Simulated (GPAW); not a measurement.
Two runs on ZnWO4 (P2/c).

Symmetry: P2/c, No. 13, monoclinic system. Conventional cell: a = 4.699 Å, b = 5.729 Å, c = 4.937 Å, α = 90.00°, β = 90.61°, γ = 90.00°. Nearest to Zn lie 6 O at 2.03 to 2.23 Å. Nearest to W lie 6 O at 1.80 to 2.14 Å. Nearest to O lie 2 W at 1.92 to 2.14 Å and 1 Zn at 2.03 Å. O has 1 W at 1.80 Å and 2 Zn at 2.09 to 2.23 Å nearest. Farther neighbours and most contacts between anions are not listed.

```
Zn W O
1.0
     4.69860    0.00000    0.00000
     0.00000    5.72930    0.00000
    -0.05299    0.00000    4.93642
Zn W O
2 2 8
Direct
  0.50000 0.68400 0.25000
  0.50000 0.31600 0.75000
  0.00000 0.18258 0.25000
  0.00000 0.81742 0.75000
  0.21690 0.10510 0.93630
  0.78310 0.10510 0.56370
  0.78310 0.89490 0.06370
  0.21690 0.89490 0.43630
  0.25650 0.37770 0.39960
  0.74350 0.37770 0.10040
  0.74350 0.62230 0.60040
  0.25650 0.62230 0.89960
```

The cell and positions come from the Crystallography Open Database and are kept as given unless a step says otherwise. Spin-orbit coupling is left out unless a run names it.

The first (GPAW, G0W0 on LDA, PAW, 4×2×4 mesh, 106 bands, screening to 50 eV, Godby-Needs plasmon pole) moved the gap on the mesh from 2.84 eV to 5.08 eV.

What gap does the second give (GPAW, G0W0 on LDA, PAW, 4×2×4 mesh, 106 bands, screening to 50 eV, full frequency, Hilbert transform)?

5.03 eV, that is −0.05 eV from the first. These two treatments agree here; that need not hold for other pole counts or grids.

These stock PAW sets were not made for GW; the filled d or f shell of W lies in the frozen core, which bears on start and correction.

In the G0W0 run levels were corrected at 2 k points alone, so a gap called «on the mesh» is the least over those, and an edge elsewhere would be missed.

Measured cost of this study's runs, whether or not they are used above (GPAW, LDA, ZnWO4, 12 atoms, k-mesh 4×2×4, cutoff 600 eV), all on 4 MPI ranks of Intel Xeon Platinum 8259CL at 2.50GHz (Skylake/Cascade Lake), shared host:

| run | bands | screening cutoff | frequencies | wall time |
| --- | --- | --- | --- | --- |
| states at fixed density | 116 | – | – | 92 s |
| G0W0 | 106 | 50 eV | plasmon pole | 4 min |
| G0W0 | 106 | 50 eV | full frequency | 5.3 min |

Each time is that of one step. Some steps read the files of earlier runs, which need not all be listed here.

[Paths, hosts, dates, memory and timing lines, banners, echoed tables and standing remarks are left out of the program output.]

[Logs are printed without paths, hosts, clocks, repeated set-up lines and the standing remarks that a program may print on its own settings, such as how far it seeks lower states.]

[Runs of the session that timed out or met a known fault of the program may be left out.]

[Hosts, paths, dates, database ids (printed as entryN), source tags and the programs' standing remarks are cut or masked in the printed files.]
